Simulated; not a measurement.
# Br_O (0) in a 72-atom cell of SnO2 (P4_2/mnm), part 2 of 3

One charge state (0) of a substitutional impurity in SnO2 (P4_2/mnm), run in a cell of 72 host atoms with 1 O taken out and 1 Br put in.

Plane-wave PAW DFT, PBEsol; relaxation and single points of a defect supercell.

So far: The starting structure; Geometry, PBEsol.

**3. Single point**

Level of this step: plane-wave PAW DFT, PBEsol; single point of a neutral defect supercell on the structure relaxed with PBEsol; PAW set soft_1.

The relaxed structure is kept and the sampling changed to a 2×2×2 shifted mesh. This run also reports how far each state near the gap is spread, and the spin density at the nuclei.

The sampling is now a 2×2×2 shifted mesh.

q0_M1.point/input.yaml reads:

```yaml
crystal:
  checkpoint: "../q0_M1.relax.run"
  host: checkpoint
basis:
  ecutwfc: 420
  xc_grid: 2
hamiltonian:
  xc: pbesol
  pseudopotentials: { kind: paw, paw: { folder: soft_1 }, xc_functional: pbe }
kpoints:
  mp_grid: { grid: [2, 2, 2], shift: [0.5, 0.5, 0.5] }
magnetization:
  spin_polarized: true
  initial_magnetization: 1
  spin_locking: { lock_magnetization: hard }
scf:
  occupations: { method: fermi_dirac, width: 0.01 }
  max_iter: 60
output:
  forces: true
  eigenvalues: true
  charged_corrections:
    epsilon: [4.6, 4.6, 4.91]
    static_epsilon: [13.48, 13.48, 10.41]
    defect_position: [0.403126, 0.59683, 0.5]
  eigenstates: { localisation: true }
  populations: true
  efg: {}
  band_densities: [{ bands: [v1, v1] }, { bands: [c1, c1] }]
  write_density: true
  write_potential: true
  volumetric_format: npy
checkpoint:
  read: "../q0_M1.relax.run"
  write: "../q0_M1.point.run"
  compress: false
  write_wavefunctions: false
  write_every: 100000
```

Started as:

```bash
dft run input.yaml --threads 4 --pin off --max-ram 7536MiB --backend cpu --events-out ev --progress --plain --runs-dir out
```

Numbers of over 12 decimals in the logs are rounded to 6 here.

Log:

```text
[...]
crystal.checkpoint: the structure is that of <dir>, a `relax` run, at its step 8: its result, under pbesol at a charge of 0 e; 72 atoms read, 0 with a starting moment; crystal.structure_sha256 for this input is
Sn: output.efg is read without spin–orbit coupling, which moves field gradients at and beside such atoms by some per cent and up to a factor of two; PAW files take it under magnetization.noncollinear and magnetization.spin_orbit
[...]
Crystal: 72 atoms, lattice volume = 876.309 Å³
Basis set: ecut = 420 eV, 17113 PW (Γ), exchange–correlation on 128×128×144 points (8 copies of the dense FFT grid, shifted against one another)
Bands: 385, of which v1, the nominal top of the filled ones, is band 313 counted from 1 (312 counted from 0)
Symmetry: 1 space group operations
[...]
k-points: 4 of 8 (time reversal used)
[...]
Stability of the state it starts from, as read at its close in the collinear treatment: not read negative (Ritz values of 1 − χ₀K, real part plus size of imaginary part, from 1.1 to 1.3, by its mixing steps under no symmetry); [...]
Starting moments: Σ|m| = 1 μB on 72 of 72 sites; this step starts from the density that it was given
[...]
iter 1 solved again at ethr=3.54e-7 eV; its pass at ethr=3.10e-3 eV (dr2=2.21e-3 eV) is discarded
[...]
SCF iter   8: F=-171891.663557 eV  HF=-171891.663557 eV  |F-HF|=2.07e-9  |Δ(HF+E_count)|=   2.68e-9  Δρ=3.24e-7 (↑3.17e-7 ↓3.24e-7)  dr2=2.69e-9  dr2_m=6.97e-11  M=1.000 μB ∫|m|=1.026 μB  ethr=1.00e-12  ⟨swp⟩=7.5  Hψ=15642  notcnv=0
SCF 1 converged in 8 iterations: F = -171891.663557 eV  dr2 = 2.69e-9
[...]
SCF converged after 8 iterations
[...]
Magnetization: 1.0000 μB (313.0000 up, 312.0000 down)
Absolute magnetization: 1.0106 μB (∫|ρ↑−ρ↓|, with the PAW one-centre terms)
[...]
Per-site moments (μB) at R_I (Å): [(0.00646198, 0.849104), (0.0060555, 0.842365), (0.00841849, 0.850493), [... 69 left out ...]
Free energy (F): -171891.663557 eV
[...]
Internal energy: -171891.663557 eV  (E = F + TS)
E sigma→0 (E₀):  -171891.663557 eV
Fermi energy:    11.429279 (↑ 12.128763, ↓ 10.323525) eV
[...]
--- Forces (eV/Å), atoms counted from 1 ---
  atom   1  Sn    -0.00111818     0.00211457    -0.00092932
  atom   2  Sn    -0.00052219     0.00079750    -0.00032471
  [... 9 atoms left out ...]
  atom  12  O     -0.00619077    -0.01387212    -0.01481700
  [... 5 atoms left out ...]
  atom  18  O     -0.00665876    -0.00595424    -0.02082106
  [... 6 atoms left out ...]
  atom  25  Sn    -0.00977923    -0.00548361     0.00038882
  [... 1 atom left out ...]
  atom  27  O      0.00595117     0.00890024     0.01778639
  atom  28  Br     0.00662610     0.01092054    -0.00153383
  [... 4 atoms left out ...]
  atom  33  O      0.00875911     0.00556056     0.01558734
  [... 13 atoms left out ...]
  atom  47  O      0.00221113    -0.00782876     0.00363542
  [... 14 atoms left out ...]
  atom  62  Sn    -0.00271844    -0.00424643    -0.00943591
  [... 5 atoms left out ...]
  atom  68  Sn     0.00630572     0.00446597     0.00369321
  atom  69  O      0.00622171     0.00834432     0.01357870
  [... 3 atoms left out ...]
  max |Σ_I F_I| component: 1.28e-6 eV/Å
--- PAW observables at the nuclei: V_zz in 10²¹ V/m², potentials from the cell's mean, atoms counted from 1 ---
  [... 22 lines on atoms farther from the defect left out ...]
  atom  12  O  V_zz =   -10.745976   η = 0.2617   by run symmetry: allowed
            electrostatic potential = -626.584782 V   contact ρ = 2147.784118 e/Å³   contact ρ_s (e/Å³): all electrons +0.428840, valence +0.431295
  [... 10 lines on atoms farther from the defect left out ...]
  atom  18  O  V_zz =   -10.744947   η = 0.2601   by run symmetry: allowed
[...]
atom  25  Sn V_zz =    +9.334739   η = 0.7308   by run symmetry: allowed
[...]
atom  27  O  V_zz =   -10.719470   η = 0.1002   by run symmetry: allowed
[...]
atom  28  Br V_zz =   -22.974503   η = 0.5328   by run symmetry: allowed
[...]
atom  33  O  V_zz =   -10.715286   η = 0.1070   by run symmetry: allowed
[...]
atom  47  O  V_zz =   -11.177442   η = 0.3049   by run symmetry: allowed
[...]
atom  62  Sn V_zz =    +7.927410   η = 0.8363   by run symmetry: allowed
[...]
atom  68  Sn V_zz =    +7.927460   η = 0.8394   by run symmetry: allowed
[...]
atom  69  O  V_zz =   -10.976738   η = 0.2344   by run symmetry: allowed
[...]
--- Band table (eV; the first three rows and the last of 8) ---
[...]
[... further k-points left out ...]
--- Löwdin populations: 72 sites ---
  site symbol       q [e]    m [muB]
     0     Sn     12.3017     0.0201
     1     Sn     12.2856     0.0194
  [... 9 atoms left out ...]
    11      O      6.7982     0.0097
  [... 5 atoms left out ...]
    17      O      6.7982     0.0097
  [... 6 atoms left out ...]
    24     Sn     12.4022     0.0268
  [... 1 atom left out ...]
    26      O      6.7955     0.0098
    27     Br      6.8522     0.0135
  [... 4 atoms left out ...]
    32      O      6.7956     0.0098
  [... 13 atoms left out ...]
    46      O      6.7896     0.0099
  [... 14 atoms left out ...]
    61     Sn     12.4105     0.0272
  [... 5 atoms left out ...]
    67     Sn     12.4106     0.0273
    68      O      6.8047     0.0106
  [... 3 atoms left out ...]
  spilling = 0.004962 (of n_electrons = 625.000000)
--- Band densities, each state counted as filled ---
  window                                       electrons  max residual (eV)  cut levels
  bands: [v1, v1]                    1.000000 + 1.000000             3.2e-4           0
  bands: [c1, c1]                    1.000000 + 1.000000             9.7e-5           0
```

Elapsed: 3.3 min, on 4 threads of Intel Xeon Platinum 8223CL at 3.00GHz (Skylake/Cascade Lake), shared host; peak memory 6.3 GiB.

Reading the cycles: dr2 is the Hartree energy of the density residual (eV), the measure of convergence; HF is the Harris–Foulkes estimate of the energy, which meets the free energy F at convergence.

Under PBEsol at a 2×2×2 shifted mesh the largest force component on this structure is 0.02 eV/Å.

From eigenstates.tsv, first k-point; energies on the run's zero. The participation number counts the atoms that a state is spread over, of 72; bands count from 0.

```tsv
spin	band	energy (eV)	occupation	participation	largest share on	share
down	306	8.815	1.00	30.1	O35	0.07
down	307	8.855	1.00	32.8	O6	0.07
down	308	8.893	1.00	24.4	O63	0.11
down	309	8.947	1.00	18.7	O36	0.13
down	310	8.987	1.00	23.6	O69	0.12
down	311	9.203	1.00	40.8	O58	0.05
down	312	11.438	0.00	69.9	Sn61	0.02
down	313	12.871	0.00	55.3	Sn62	0.05
down	314	12.964	0.00	59.1	Sn26	0.03
down	315	13.084	0.00	64.2	Sn68	0.04
down	316	13.587	0.00	56.9	Sn61	0.04
up	307	8.839	1.00	32.8	O6	0.07
up	308	8.876	1.00	24.6	O63	0.11
up	309	8.930	1.00	18.9	O36	0.13
up	310	8.970	1.00	23.8	O69	0.12
up	311	9.187	1.00	40.8	O58	0.05
up	312	11.411	1.00	69.9	Sn61	0.02
up	313	12.844	0.00	55.0	Sn62	0.05
up	314	12.938	0.00	58.9	Sn25	0.03
up	315	13.058	0.00	64.1	Sn68	0.04
up	316	13.560	0.00	56.8	Sn61	0.04
up	317	13.666	0.00	25.3	Sn62	0.10
```

Under PBEsol at the first k-point of a 2×2×2 shifted mesh, the highest filled state is spin up, spread over 70 of 72 atoms, and the lowest empty one, 0.03 eV above it, is spin down, spread over 70 of 72 atoms.

Löwdin populations of the atoms near the centre, and their excess over far atoms of the same element, which can also hold differences between inequivalent host sites (the log counts sites from 0):

```tsv
atom	distance from the centre (Å)	electrons	excess
Br28	0.50	6.852	-
Sn68	2.37	12.411	0.118
Sn62	2.37	12.411	0.118
Sn25	2.48	12.402	0.110
O47	2.67	6.790	-0.008
O12	2.93	6.798	0.000
O18	2.93	6.798	0.000
O33	2.96	6.796	-0.002
```

The atoms' spheres hold 0.61 of the 1 μB, none over 0.02 μB.

Isotropic hyperfine couplings from the contact spin densities (Fermi contact term with core polarisation, no dipolar part), the largest:

```tsv
atom	isotope	distance from the centre (Å)	contact spin density (e/Å³)	A (MHz)
Sn61	119Sn	3.64	6.02	-1494.4
Sn68	119Sn	2.37	5.78	-1435.3
Sn62	119Sn	2.37	5.76	-1431.7
Sn25	119Sn	2.48	5.63	-1398.3
Sn7	119Sn	3.62	5.40	-1340.2
Sn31	119Sn	3.80	5.28	-1312.1
Sn19	119Sn	3.80	5.28	-1311.8
Sn44	119Sn	4.26	4.94	-1226.7
Sn50	119Sn	4.26	4.93	-1225.7
Sn8	119Sn	5.79	4.68	-1162.8
```

Spin density in the ab plane at fractional z = 0.500, through the centre, with atoms of Sn and O and Br within 0.45 Å of it.

Values in units of 1e-2 e/Å³, 13 rows by 16 columns, each cell a mean:
```
 0.3  1.1  0.2  0.0  0.1  0.0  0.0  0.1  0.1  0.9  0.3  0.0  0.0  0.0  0.0  0.0
 0.3  0.9  0.1  0.2  0.3  0.1  0.1  0.0  0.2  1.4  0.4  0.1  0.2  0.1  0.1  0.0
 0.0  0.1  0.1 -0.1  0.3  0.3  0.1  0.0  0.0  0.1  0.2  0.2  0.1  0.3  0.1  0.0
 0.0  0.2  0.3  0.1  0.4  0.3  0.2  0.1  0.0  0.1  0.4  0.1 -0.1  0.3  0.1  0.0
 0.0  0.1  0.2  0.2  0.1  0.2  0.3  0.1  0.1  0.0  0.2  0.3  0.3  0.1  0.7  0.3
 0.0  0.0  0.0  0.0  0.0  0.2  0.8  0.4  0.1  0.0  0.0  0.1  0.0  0.1  1.2  0.5
 0.0  0.1  0.0  0.0  0.0  0.0  0.0  0.0  0.0  0.1  0.0  0.0  0.0  0.0  0.0  0.0
 0.2  1.5  0.5  0.0  0.1  0.1  0.0  0.0  0.2  1.6  0.6  0.0  0.1  0.1  0.1  0.0
 0.0  0.3  0.2  0.2  0.3  0.3  0.1  0.0  0.0  0.4  0.2  0.1  0.2  0.2  0.1  0.0
 0.0  0.0  0.3  0.0 -0.1  0.3  0.1  0.0  0.0  0.0  0.2  0.0 -0.1  0.2  0.1  0.0
 0.0  0.1  0.2  0.3  0.2  0.2  0.1  0.0  0.0  0.1  0.2  0.2  0.1  0.1  0.1  0.0
 0.0  0.0  0.1  0.1  0.1  0.2  1.5  0.6  0.0  0.1  0.1  0.1  0.1  0.2  1.3  0.4
 0.0  0.0  0.0  0.0  0.0  0.0  0.5  0.2  0.0  0.0  0.0  0.0  0.0  0.0  0.3  0.1
```
Columns run along a (9.5 Å), rows up along b (9.5 Å). Atoms in or near the plane, at fractional coordinates: Sn at (0.25, 0.25), O at (0.40, 0.10), O at (0.10, 0.40), Sn at (0.21, 0.77), Br at (0.43, 0.64), O at (0.07, 0.92), Sn at (0.75, 0.25), O at (0.90, 0.10), O at (0.60, 0.39), Sn at (0.75, 0.75), O at (0.91, 0.60), O at (0.60, 0.90).

Valence density in the ab plane at fractional z = 0.500, through the centre, with atoms of Sn and O and Br within 0.45 Å of it. It is the smooth field of the valence electrons, not physical close to the nuclei.

Values in units of 1e0 e/Å³, 13 rows by 16 columns, each cell a mean:
```
2.0 4.6 1.1 0.1 0.0 0.1 0.1 0.2 0.7 3.2 1.7 0.2 0.0 0.1 0.1 0.2
1.7 3.9 1.3 0.9 0.4 0.1 0.1 0.1 1.0 4.8 2.5 0.4 0.3 0.1 0.1 0.2
0.2 0.4 2.8 8.4 3.2 0.3 0.1 0.1 0.2 0.5 0.6 3.4 5.3 1.0 0.1 0.1
0.1 0.1 1.7 5.5 2.1 0.6 0.9 0.9 0.4 0.1 0.4 4.8 7.6 1.5 0.3 0.2
0.2 0.1 0.2 0.3 0.3 0.8 0.8 0.6 0.8 0.2 0.1 0.4 0.7 1.0 3.7 2.0
0.3 0.1 0.1 0.0 0.1 0.4 0.9 0.9 0.5 0.1 0.1 0.1 0.1 0.9 4.4 2.2
0.3 0.9 0.5 0.1 0.0 0.1 0.2 0.2 0.3 0.6 0.4 0.1 0.0 0.1 0.3 0.3
1.1 5.7 2.9 0.3 0.1 0.1 0.1 0.1 1.1 5.5 2.7 0.3 0.1 0.1 0.1 0.1
0.5 2.0 1.2 1.2 1.5 0.3 0.1 0.1 0.6 2.6 1.5 1.1 1.3 0.3 0.1 0.1
0.1 0.1 0.6 6.3 8.6 1.4 0.1 0.1 0.1 0.2 0.6 6.3 8.5 1.4 0.1 0.1
0.1 0.1 0.3 2.1 3.0 0.9 1.2 0.6 0.1 0.1 0.3 2.4 3.3 1.0 1.4 0.6
0.2 0.1 0.1 0.1 0.2 1.4 6.0 2.6 0.2 0.1 0.1 0.1 0.2 1.7 6.2 2.3
0.3 0.3 0.1 0.0 0.1 0.5 1.7 0.8 0.2 0.2 0.1 0.0 0.1 0.5 1.5 0.7
```
Columns run along a (9.5 Å), rows up along b (9.5 Å). Atoms in or near the plane, at fractional coordinates: Sn at (0.25, 0.25), O at (0.40, 0.10), O at (0.10, 0.40), Sn at (0.21, 0.77), Br at (0.43, 0.64), O at (0.07, 0.92), Sn at (0.75, 0.25), O at (0.90, 0.10), O at (0.60, 0.39), Sn at (0.75, 0.75), O at (0.91, 0.60), O at (0.60, 0.90).

Electrostatic potential energy in the ab plane at fractional z = 0.500, through the centre, with atoms of Sn and O and Br within 0.45 Å of it. With pseudopotentials it is smooth inside the atoms' cores, unlike the true potential.

Ten even steps from '_' (-32 eV) to '@' (16 eV), each cell a mean:
```
##--::++@@@@@@@@@@@@@@@@@@%%%%**++##@@@@@@@@@@@@@@@@@@
++____..##@@@@@@@@@@@@@@@@@@**..__::%%@@@@@@@@@@@@@@@@
**..__::##****##%%@@@@@@@@@@**..__..##%%%%%%%%@@@@@@@@
@@##****--::::--##%%@@@@@@@@@@++--++##++====##%%@@@@@@
@@@@%%==--%%%%--==%%@@@@@@@@@@@@@@##==--++==--##%%@@@@
@@@@##--++@@@@++--##%%%%%%@@@@@@%%**::##@@%%--++%%@@@@
@@@@%%++::++++::++##++::--**%%@@%%##::**@@##::**%%@@@@
@@@@@@%%++====++##++______..**%%@@%%++--::::==######@@
@@@@@@@@%%%%%%%%%%==________++%%@@@@%%##**####--....**
@@@@@@@@@@@@@@@@%%**..____::##%%@@@@@@@@@@@@%%::____==
@@@@@@@@@@@@@@@@@@%%##++++##%%@@@@@@@@@@@@@@@@**::::##
%%@@@@@@@@@@@@@@@@@@@@%%%%%%%%@@@@@@@@@@@@@@@@@@%%%%%%
%%##++**@@@@@@@@@@@@@@@@@@@@%%##**%%@@@@@@@@@@@@@@@@@@
%%--__..++@@@@@@@@@@@@@@@@@@**..__::%%@@@@@@@@@@@@@@@@
%%--____==%%%%%%%%@@@@@@@@@@++..__..##%%%%%%@@@@@@@@@@
@@##====##**====**%%@@@@@@@@%%==::==##++==++##%%@@@@@@
@@@@@@%%++--++++::++%%@@@@@@@@@@%%##----++----##@@@@@@
@@@@@@%%--++@@@@++--%%@@@@@@@@@@%%**::%%@@%%::**%%@@@@
@@@@@@%%====%%%%====%%@@@@@@@@@@%%**::##@@##::**%%@@@@
@@@@@@%%##--::::--######@@@@@@@@@@%%==::--::++##**%%@@
@@@@@@@@%%##****##++....==@@@@@@@@@@%%****####::__::##
@@@@@@@@@@@@@@@@@@==____::%%@@@@@@@@@@@@@@@@##..____++
@@@@@@@@@@@@@@@@@@##--::++%%@@@@@@@@@@@@@@@@@@++::==%%
%%%%%%@@@@@@@@@@@@@@@@%%%%%%%%@@@@@@@@@@@@@@@@@@@@%%%%
```
Columns run along a (9.5 Å; values clipped at the 3rd and 97th percentile), rows up along b (9.5 Å). Atoms in or near the plane, at fractional coordinates: Sn at (0.25, 0.25), O at (0.40, 0.10), O at (0.10, 0.40), Sn at (0.21, 0.77), Br at (0.43, 0.64), O at (0.07, 0.92), Sn at (0.75, 0.25), O at (0.90, 0.10), O at (0.60, 0.39), Sn at (0.75, 0.75), O at (0.91, 0.60), O at (0.60, 0.90).

(Continued in part 3 of 3.)

[Logs are printed without paths, hosts, clocks, repeated set-up lines and the standing remarks that a program may print on its own settings, such as how far it seeks lower states.]

[Hosts, paths, dates, database ids (printed as entryN), source tags and the programs' standing remarks are cut or masked in the printed files.]

[A defect's name tells the site on which it was built; relaxed atoms can leave that site.]

[For some hosts the program warned that the k-mesh of the response run may be too coarse for force constants and the static dielectric constant; such warnings are not shown here.]
